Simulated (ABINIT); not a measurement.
CsBr (Pm-3m): refractive index against wavelength

The refractive index of CsBr (Pm-3m) below the direct gap (4.53 eV on the mesh) is read from one computed spectrum, n = √(Re ε).

Cell: a, b, c = 4.286, 4.286, 4.286 Å (primitive vectors), 2 atoms.

Method: ABINIT 10.8.3, PBE, independent particles, k-mesh 8×8×8, Lorentzian half width 0.05 eV.

Launch of the response step: `optic optic.abi`. The run took 80 s, its band step included, on 4 threads of Intel(R) Xeon(R) Platinum 8375C CPU @ 2.90GHz (Ice Lake), on a shared host.

| wavelength (nm) | photon energy E (eV) | n |
| --- | --- | --- |
| 1064 | 1.165 | 1.8493 |
| 850 | 1.459 | 1.8570 |
| 700 | 1.771 | 1.8676 |
| 633 | 1.959 | 1.8752 |
| 532 | 2.331 | 1.8934 |
| 450 | 2.755 | 1.9201 |
| 405 | 3.061 | ? |

In the single-oscillator model n² − 1 = E₀E_d/(E₀² − E²), so 1/(n² − 1) = E₀/E_d − E²/(E₀E_d) is linear in E².

Working, on the rows shown:

| x = E² (eV²) | y = 1/(n² − 1) |
| --- | --- |
| 1.35784 | 0.413238 |
| 2.12762 | 0.408422 |
| 3.13716 | 0.401941 |
| 3.83641 | 0.397397 |
| 5.43137 | 0.386853 |
| 7.59115 | 0.372192 |

Means: x̄ = 3.9136, ȳ = 0.39667. Σ(x − x̄)(y − ȳ) = -0.1724, Σ(x − x̄)² = 26.16. Slope = -0.1724 / 26.16 = -0.006591; intercept = ȳ − slope · x̄ = 0.42247. Turned back into n, the line misses the rows shown by at most 0.00046.

Problem. What does the fit predict for the withheld row, and how well does it do?

Solution. At x = 9.3718 the line gives y = 0.3607, that is 1.9423. The run gave 1.9444, so the extrapolation is off by 0.0021, 2 % of the range in the table.

Refitted with all rows, the slope is -0.006688 and the intercept 0.42277. These give E₀ = √(intercept/−slope) = 7.95 eV and E_d = E₀/intercept = 18.8 eV; E₀ is 1.8 times the direct gap. The electronic limit at long wavelengths, without lattice vibrations, is n = √(1 + 1/intercept) = 1.834. The cell comes from an older database entry, whose edges can be off by a per cent or so. Excitons are left out and so are local fields; PBE gaps are as a rule too small. The values come from a sum over the points of one k-mesh and carry its error, which grows as the direct gap shrinks. Spin-orbit coupling is left out.
